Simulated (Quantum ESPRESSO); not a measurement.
# Band extrema and thermoelectric coefficients of InP, part 3 of 5

Wanted: the gap, valleys, effective masses and constant-relaxation-time transport of InP.

Quantum ESPRESSO 7.5; DFT LDA, scalar-relativistic, plane waves, GBRV ultrasoft pseudopotentials.

So far, gap on the ground-state mesh (eV): step 2 (a first look on a coarse mesh) 0.453; step 3 (ground state) 0.457.

The database entry behind the starting cell differs from later determinations by our own check (0.1 to 0.3 % short, probably kX units), so it need not match the best structure at ambient conditions.

### Step 4. Band mesh and path

Transport needs the bands over the whole zone. They are solved at fixed density on 20×20×20 points, with empty bands.

nscf.in reads:

```
&control
  verbosity = 'high'
   calculation = 'nscf'
   prefix = 'x'
   outdir = './tmp'
   pseudo_dir = './pseudo'
/
&system
  nbnd = 17
   ibrav = 0
   nat = 2
   ntyp = 2
   ecutwfc = 40.0
   ecutrho = 240.0
   occupations = 'fixed'
/
&electrons
  diago_full_acc = .true.
  diago_thr_init = 1.0d-9
   conv_thr = 1.0d-12
   mixing_beta = 0.7
   electron_maxstep = 100
/
ATOMIC_SPECIES
 In    114.8180  In.upf
 P      30.9738  P.upf
CELL_PARAMETERS angstrom
     0.000000000    2.930500000    2.930500000
     2.930500000    0.000000000    2.930500000
     2.930500000    2.930500000    0.000000000
ATOMIC_POSITIONS crystal
 In     0.000000000   0.000000000   0.000000000
 P      0.250000000   0.250000000   0.250000000
K_POINTS automatic
 20 20 20 0 0 0
```

On the command line:

```
$ OMP_NUM_THREADS=1 mpirun -n 4 pw.x -nk 4 -in nscf.in > nscf.out
```

What it wrote:

```text
[banner, memory and clock lines left out]
Program PWSCF v.7.5

     Atomic positions and unit cell read from directory:
     ./tmp/x.save/

     Message from routine setup:
     using ibrav=0 with symmetry is DISCOURAGED, use correct ibrav instead

     G-vector sticks info

     bravais-lattice index     =            0
     lattice parameter (alat)  =       7.8317  a.u.
     unit-cell volume          =     339.6658 (a.u.)^3
     number of atoms/cell      =            2
     number of atomic types    =            2
     number of electrons       =        18.00
     number of Kohn-Sham states=           17
     kinetic-energy cutoff     =      40.0000  Ry
     charge density cutoff     =     240.0000  Ry
     Exchange-correlation=  SLA  PZ   NOGX NOGC
                           (   1   1   0   0   0   0   0)

     celldm(1)=   7.831692  celldm(2)=   0.000000  celldm(3)=   0.000000
     celldm(4)=   0.000000  celldm(5)=   0.000000  celldm(6)=   0.000000

     crystal axes: (cart. coord. in units of alat)
               a(1) = (   0.000000   0.707107   0.707107 )
               a(2) = (   0.707107   0.000000   0.707107 )
               a(3) = (   0.707107   0.707107   0.000000 )

     reciprocal axes: (cart. coord. in units 2 pi/alat)
               b(1) = ( -0.707107  0.707107  0.707107 )
               b(2) = (  0.707107 -0.707107  0.707107 )
               b(3) = (  0.707107  0.707107 -0.707107 )

     PseudoPot. # 1 for In read from file:
     ./pseudo/In.upf
     Pseudo is Ultrasoft + core correction, Zval = 13.0
     Using radial grid of  889 points,  6 beta functions with:
                l(1) =   0
                l(2) =   0
                l(3) =   1
                l(4) =   1
                l(5) =   2
                l(6) =   2
     Q(r) pseudized with  6 coefficients,  rinner =    1.400   1.400   1.400
                                                       1.400   1.400

     PseudoPot. # 2 for P  read from file:
     ./pseudo/P.upf
     Pseudo is Ultrasoft + core correction, Zval =  5.0
     Using radial grid of  903 points,  6 beta functions with:
                l(1) =   0
                l(2) =   0
                l(3) =   1
                l(4) =   1
                l(5) =   2
                l(6) =   2
     Q(r) pseudized with  8 coefficients,  rinner =    1.300   1.300   1.300
                                                       1.300   1.300

     atomic species   valence    mass     pseudopotential
     In               13.00   114.81800     In( 1.00)
     P                 5.00    30.97380     P ( 1.00)

     24 Sym. Ops. (no inversion) found

   Cartesian axes

     site n.     atom                  positions (alat units)
         1        In     tau(   1) = (   0.0000000   0.0000000   0.0000000  )
         2        P      tau(   2) = (   0.3535534   0.3535534   0.3535534  )

   Crystallographic axes

     site n.     atom                  positions (cryst. coord.)
         1        In     tau(   1) = (  0.0000000  0.0000000  0.0000000  )
         2        P      tau(   2) = (  0.2500000  0.2500000  0.2500000  )

     number of k points=   256
                       cart. coord. in units 2pi/alat
        k(    1) = (   0.0000000   0.0000000   0.0000000), wk =   0.0002500
        k(    2) = (   0.0353553   0.0353553  -0.0353553), wk =   0.0020000
        k(    3) = (   0.0707107   0.0707107  -0.0707107), wk =   0.0020000
        k(    4) = (   0.1060660   0.1060660  -0.1060660), wk =   0.0020000
        k(    5) = (   0.1414214   0.1414214  -0.1414214), wk =   0.0020000
        k(    6) = (   0.1767767   0.1767767  -0.1767767), wk =   0.0020000
        [...]

                       cryst. coord.
        k(    1) = (   0.0000000   0.0000000   0.0000000), wk =   0.0002500
        k(    2) = (  -0.0000000  -0.0000000   0.0500000), wk =   0.0020000
        k(    3) = (  -0.0000000  -0.0000000   0.1000000), wk =   0.0020000
        k(    4) = (   0.0000000   0.0000000   0.1500000), wk =   0.0020000
        k(    5) = (  -0.0000000  -0.0000000   0.2000000), wk =   0.0020000
        k(    6) = (   0.0000000   0.0000000   0.2500000), wk =   0.0020000
        [...]

     Dense  grid:    21331 G-vectors     FFT dimensions: (  40,  40,  40)

     Smooth grid:    11575 G-vectors     FFT dimensions: (  32,  32,  32)

     Dynamical RAM for                 wfc:       0.38 MB

     Dynamical RAM for     wfc (w. buffer):       0.38 MB

     Dynamical RAM for           str. fact:       0.65 MB

     Dynamical RAM for           local pot:       0.00 MB

     Dynamical RAM for          nlocal pot:       0.80 MB

     Dynamical RAM for                qrad:       2.49 MB

     Dynamical RAM for          rho,v,vnew:       2.44 MB

     Dynamical RAM for           G-vectors:       1.31 MB

     Dynamical RAM for          h,s,v(r/c):       0.05 MB

     Dynamical RAM for          <psi|beta>:       0.01 MB

     Dynamical RAM for                 psi:       0.75 MB

     Dynamical RAM for                hpsi:       0.75 MB

     Dynamical RAM for                spsi:       0.75 MB

     Dynamical RAM for      wfcinit/wfcrot:       0.76 MB

     Dynamical RAM for           addusdens:      15.46 MB

     The potential is recalculated from file :
     ./tmp/x.save/charge-density

     Starting wfcs are   13 randomized atomic wfcs +    4 random wfcs

     Band Structure Calculation
     Davidson diagonalization with overlap

     Computing kpt #:     1  of    64 on this pool

     Computing kpt #:     2  of    64 on this pool

     Computing kpt #:     3  of    64 on this pool

     Computing kpt #:     4  of    64 on this pool

     Computing kpt #:     5  of    64 on this pool

     Computing kpt #:     6  of    64 on this pool

     Computing kpt #:     7  of    64 on this pool

     Computing kpt #:     8  of    64 on this pool

     Computing kpt #:     9  of    64 on this pool

     Computing kpt #:    10  of    64 on this pool

     Computing kpt #:    11  of    64 on this pool

     Computing kpt #:    12  of    64 on this pool

     Computing kpt #:    13  of    64 on this pool

     Computing kpt #:    14  of    64 on this pool

     Computing kpt #:    15  of    64 on this pool

     Computing kpt #:    16  of    64 on this pool

[...]
Computing kpt #:    57  of    64 on this pool

     Computing kpt #:    58  of    64 on this pool

     Computing kpt #:    59  of    64 on this pool

     Computing kpt #:    60  of    64 on this pool

     Computing kpt #:    61  of    64 on this pool

     Computing kpt #:    62  of    64 on this pool

     Computing kpt #:    63  of    64 on this pool

     Computing kpt #:    64  of    64 on this pool

     ethr =  1.00E-09,  avg # of iterations = 49.8

     End of band structure calculation

          k = 0.0000 0.0000 0.0000 (  1459 PWs)   bands (ev):

    -7.4230  -7.4230  -7.4230  -7.2682  -7.2682  -4.8396   6.7342   6.7342
     6.7342   7.1916  10.6765  10.6765  10.6765  14.9682  16.1618  16.1618
    17.7276

          k = 0.0354 0.0354-0.0354 (  1453 PWs)   bands (ev):

    -7.4261  -7.4217  -7.4217  -7.2682  -7.2682  -4.8102   6.2282   6.7000
     6.7000   7.6053  10.6782  10.7275  10.7275  15.1322  15.9792  15.9792
    17.5697

          k = 0.0707 0.0707-0.0707 (  1441 PWs)   bands (ev):

    -7.4356  -7.4179  -7.4179  -7.2679  -7.2679  -4.7232   5.4966   6.6054
     6.6054   8.0435  10.7361  10.8665  10.8665  15.5477  15.6428  15.6428
    17.2764

          k = 0.1061 0.1061-0.1061 (  1432 PWs)   bands (ev):

    -7.4499  -7.4123  -7.4123  -7.2676  -7.2676  -4.5811   4.7273   6.4697
     6.4697   8.2955  10.9492  11.0566  11.0566  15.3574  15.3574  15.9073
    17.2499

     [... levels at further points cut ...]
          k =-0.7071 0.3536 0.0000 (  1448 PWs)   bands (ev):

    -7.5768  -7.3626  -7.3254  -7.2896  -7.2530  -2.3218   0.9918   3.7238
     3.7472  10.9129  10.9785  12.1207  12.7743  16.6969  17.9041  18.5546
    18.6402

     highest occupied, lowest unoccupied level (ev):     6.7342    7.1916

     XML data file, pseudopotentials, collected wavefunctions
```

It took 22 s on 4 MPI ranks of Arm Neoverse V2, shared host; peak memory 0.08 GiB.

Numbers from this step:

| Item | Value |
| --- | --- |
| gap on the band mesh | 0.4573 eV |

### Step 5. Bands along a path

Eigenvalues along a path through the zone show the dispersion between the points of the mesh.

A path through the symmetry points, for the eye.

bands.in, as its differences from nscf.in of step 4:

```diff
@@ -2,3 +2,3 @@
   verbosity = 'high'
-   calculation = 'nscf'
+   calculation = 'bands'
    prefix = 'x'
@@ -33,3 +33,12 @@
  P      0.250000000   0.250000000   0.250000000
-K_POINTS automatic
- 20 20 20 0 0 0
+K_POINTS crystal
+ 50
+   0.000000000  0.000000000  0.000000000 1
+  -0.062500000 -0.062500000  0.000000000 1
+  -0.125000000 -0.125000000  0.000000000 1
+  -0.187500000 -0.187500000  0.000000000 1
+  -0.250000000 -0.250000000  0.000000000 1
+  -0.312500000 -0.312500000  0.000000000 1
+  -0.375000000 -0.375000000  0.000000000 1
+  -0.437500000 -0.437500000  0.000000000 1
+      [... 42 more points cut here ...]
```

On the command line:

```
$ OMP_NUM_THREADS=1 mpirun -n 4 pw.x -nk 4 -in bands.in > bands.out
```

What it wrote:

```text
[banner, memory and clock lines left out]
Program PWSCF v.7.5

     Atomic positions and unit cell read from directory:
     ./tmp/x.save/

     Message from routine setup:
     using ibrav=0 with symmetry is DISCOURAGED, use correct ibrav instead

     G-vector sticks info

     bravais-lattice index     =            0
     lattice parameter (alat)  =       7.8317  a.u.
     unit-cell volume          =     339.6658 (a.u.)^3
     number of atoms/cell      =            2
     number of atomic types    =            2
     number of electrons       =        18.00
     number of Kohn-Sham states=           17
     kinetic-energy cutoff     =      40.0000  Ry
     charge density cutoff     =     240.0000  Ry
     Exchange-correlation=  SLA  PZ   NOGX NOGC
                           (   1   1   0   0   0   0   0)

     celldm(1)=   7.831692  celldm(2)=   0.000000  celldm(3)=   0.000000
     celldm(4)=   0.000000  celldm(5)=   0.000000  celldm(6)=   0.000000

     crystal axes: (cart. coord. in units of alat)
               a(1) = (   0.000000   0.707107   0.707107 )
               a(2) = (   0.707107   0.000000   0.707107 )
               a(3) = (   0.707107   0.707107   0.000000 )

     reciprocal axes: (cart. coord. in units 2 pi/alat)
               b(1) = ( -0.707107  0.707107  0.707107 )
               b(2) = (  0.707107 -0.707107  0.707107 )
               b(3) = (  0.707107  0.707107 -0.707107 )

     PseudoPot. # 1 for In read from file:
     ./pseudo/In.upf
     Pseudo is Ultrasoft + core correction, Zval = 13.0
     Using radial grid of  889 points,  6 beta functions with:
                l(1) =   0
                l(2) =   0
                l(3) =   1
                l(4) =   1
                l(5) =   2
                l(6) =   2
     Q(r) pseudized with  6 coefficients,  rinner =    1.400   1.400   1.400
                                                       1.400   1.400

     PseudoPot. # 2 for P  read from file:
     ./pseudo/P.upf
     Pseudo is Ultrasoft + core correction, Zval =  5.0
     Using radial grid of  903 points,  6 beta functions with:
                l(1) =   0
                l(2) =   0
                l(3) =   1
                l(4) =   1
                l(5) =   2
                l(6) =   2
     Q(r) pseudized with  8 coefficients,  rinner =    1.300   1.300   1.300
                                                       1.300   1.300

     atomic species   valence    mass     pseudopotential
     In               13.00   114.81800     In( 1.00)
     P                 5.00    30.97380     P ( 1.00)

     24 Sym. Ops. (no inversion) found

   Cartesian axes

     site n.     atom                  positions (alat units)
         1        In     tau(   1) = (   0.0000000   0.0000000   0.0000000  )
         2        P      tau(   2) = (   0.3535534   0.3535534   0.3535534  )

   Crystallographic axes

     site n.     atom                  positions (cryst. coord.)
         1        In     tau(   1) = (  0.0000000  0.0000000  0.0000000  )
         2        P      tau(   2) = (  0.2500000  0.2500000  0.2500000  )

     number of k points=    50
                       cart. coord. in units 2pi/alat
        k(    1) = (   0.0000000   0.0000000   0.0000000), wk =   0.0400000
        k(    2) = (   0.0000000   0.0000000  -0.0883883), wk =   0.0400000
        k(    3) = (   0.0000000   0.0000000  -0.1767767), wk =   0.0400000
        k(    4) = (  -0.0000000   0.0000000  -0.2651650), wk =   0.0400000
        k(    5) = (   0.0000000   0.0000000  -0.3535534), wk =   0.0400000
        k(    6) = (   0.0000000  -0.0000000  -0.4419417), wk =   0.0400000
        [...]

                       cryst. coord.
        k(    1) = (   0.0000000   0.0000000   0.0000000), wk =   0.0400000
        k(    2) = (  -0.0625000  -0.0625000   0.0000000), wk =   0.0400000
        k(    3) = (  -0.1250000  -0.1250000   0.0000000), wk =   0.0400000
        k(    4) = (  -0.1875000  -0.1875000   0.0000000), wk =   0.0400000
        k(    5) = (  -0.2500000  -0.2500000   0.0000000), wk =   0.0400000
        k(    6) = (  -0.3125000  -0.3125000   0.0000000), wk =   0.0400000
        [...]

     Dense  grid:    21331 G-vectors     FFT dimensions: (  40,  40,  40)

     Smooth grid:    11575 G-vectors     FFT dimensions: (  32,  32,  32)

     Dynamical RAM for                 wfc:       0.38 MB

     Dynamical RAM for     wfc (w. buffer):       0.38 MB

     Dynamical RAM for           str. fact:       0.65 MB

     Dynamical RAM for           local pot:       0.00 MB

     Dynamical RAM for          nlocal pot:       0.80 MB

     Dynamical RAM for                qrad:       2.49 MB

     Dynamical RAM for          rho,v,vnew:       2.44 MB

     Dynamical RAM for           G-vectors:       1.31 MB

     Dynamical RAM for          h,s,v(r/c):       0.05 MB

     Dynamical RAM for          <psi|beta>:       0.01 MB

     Dynamical RAM for                 psi:       0.75 MB

     Dynamical RAM for                hpsi:       0.75 MB

     Dynamical RAM for                spsi:       0.75 MB

     Dynamical RAM for      wfcinit/wfcrot:       0.76 MB

     Dynamical RAM for           addusdens:      15.46 MB

     The potential is recalculated from file :
     ./tmp/x.save/charge-density

     Starting wfcs are   13 randomized atomic wfcs +    4 random wfcs

     Band Structure Calculation
     Davidson diagonalization with overlap

     Computing kpt #:     1  of    13 on this pool

     Computing kpt #:     2  of    13 on this pool

     Computing kpt #:     3  of    13 on this pool

     Computing kpt #:     4  of    13 on this pool

     Computing kpt #:     5  of    13 on this pool

     Computing kpt #:     6  of    13 on this pool

     Computing kpt #:     7  of    13 on this pool

     Computing kpt #:     8  of    13 on this pool

     Computing kpt #:     9  of    13 on this pool

     Computing kpt #:    10  of    13 on this pool

     Computing kpt #:    11  of    13 on this pool

     Computing kpt #:    12  of    13 on this pool

     Computing kpt #:    13  of    13 on this pool

     ethr =  1.00E-09,  avg # of iterations = 47.0

     End of band structure calculation

          k = 0.0000 0.0000 0.0000 (  1459 PWs)   bands (ev):

    -7.4230  -7.4230  -7.4230  -7.2682  -7.2682  -4.8396   6.7342   6.7342
     6.7342   7.1916  10.6765  10.6765  10.6765  14.9682  16.1618  16.1618
    17.7276

          k = 0.0000 0.0000-0.0884 (  1447 PWs)   bands (ev):

    -7.4319  -7.4190  -7.4190  -7.2695  -7.2669  -4.7786   6.0082   6.5800
     6.5800   7.9077  10.4745  10.8821  10.8821  15.2827  15.5136  16.1956
    17.8604

          k = 0.0000 0.0000-0.1768 (  1439 PWs)   bands (ev):

    -7.4563  -7.4078  -7.4078  -7.2740  -7.2631  -4.5992   5.1009   6.2015
     6.2015   8.7517  10.0152  11.4160  11.4160  14.4455  16.1868  16.2958
    18.2568

          k =-0.0000 0.0000-0.2652 (  1447 PWs)   bands (ev):

    -7.4902  -7.3911  -7.3911  -7.2823  -7.2573  -4.3106   4.1952   5.7395
     5.7395   9.3946   9.5315  12.1416  12.1416  13.6894  16.4571  17.3337
    18.9094

     [... levels at further points cut ...]
          k = 0.0000 0.0000-0.7071 (  1428 PWs)   bands (ev):

    -7.6105  -7.3209  -7.3167  -7.3167  -7.2319  -2.4053   0.8460   4.3638
     4.3638   8.3352   8.8500  15.6827  16.1250  16.1250  17.4056  18.4019
    18.4019

     XML data file, pseudopotentials, collected wavefunctions
```

Wall time 5 s (4 MPI ranks); peak memory 0.08 GiB; 20 s of CPU time.

Electronic bands along the path, in eV, zero at the Fermi or highest occupied level of the dense run; v1 is the highest filled band, c1 the lowest empty one:

```csv
point,v3,v2,v1,c1,c2,c3,c4
Γ,0.00,0.00,0.00,0.46,3.94,3.94,3.94
halfway,-3.43,-1.45,-1.45,2.31,2.96,6.24,6.24
X,-5.89,-2.37,-2.37,1.60,2.12,8.95,9.39
halfway,-5.85,-2.81,-2.27,1.88,2.73,8.18,8.55
U,-5.75,-3.38,-1.98,2.20,4.25,7.35,7.38
jump to K,-5.75,-3.38,-1.98,2.20,4.25,7.35,7.38
halfway,-3.89,-2.07,-0.59,2.66,4.52,4.86,5.06
Γ,0.00,0.00,0.00,0.46,3.94,3.94,3.94
halfway,-3.53,-0.57,-0.57,1.59,4.66,4.66,5.14
L,-5.85,-1.00,-1.00,1.29,4.70,4.70,6.88
halfway,-5.67,-2.76,-1.67,3.02,4.04,5.74,7.07
W,-5.74,-3.01,-2.99,4.18,4.24,5.39,6.04
halfway,-5.82,-2.71,-2.71,2.54,2.96,7.49,7.55
X,-5.89,-2.37,-2.37,1.60,2.12,8.95,9.39
```

The electronic bands as a text plot (rows in eV, shown from -5.9 to 3.9 only):

```
    3.7 |++              +         +++++                +  ++
    3.3 |  ++                                          +    +
    2.9 |    +++++     ++   ++++                      +      +
    2.5 |    +++  +        +    +                    +       +++
    2.1 |  ++   ++ ++++ +++      ++                 +         + +
    1.7 |         ++++++           ++      ++     ++           ++
    1.3 | +                          +   ++  +++++
    0.9 |                               +
    0.5 |+                            ++
    0.1 |*                         ******
   -0.4 | ***                    **  *   ***
   -0.8 | *                   ***  ***  *   *****
   -1.2 |    *              **   **              ****
   -1.6 |  ** **           *             **         ***
   -2.0 |       ***      **     *  **                  *
   -2.4 |    *     ******                  *         *  *     ***
   -2.8 |              **     ** **                   *  *****
   -3.2 |     **         ** **                         ***
   -3.6 |                  *                *
   -4.0 |                       *
   -4.5 |       **                           **
   -4.9 |         *           **
   -5.3 |                   **                 *
   -5.7 |          *********                    *****************
         Γ           X  U|K            Γ         L        W     X
```

On this path the gap is direct, 0.46 eV, with the valence top at Γ and the conduction bottom at Γ.

[end of part 3 of 5]

[Launcher and loader lines and one remark on files are left out of these logs.]

[Logs are printed without paths, hosts, clocks, repeated set-up lines and the standing remarks that a program may print on its own settings, such as how far it seeks lower states.]

[Hosts, paths, dates, database ids (printed as entryN), source tags and the programs' standing remarks are cut or masked in the printed files.]
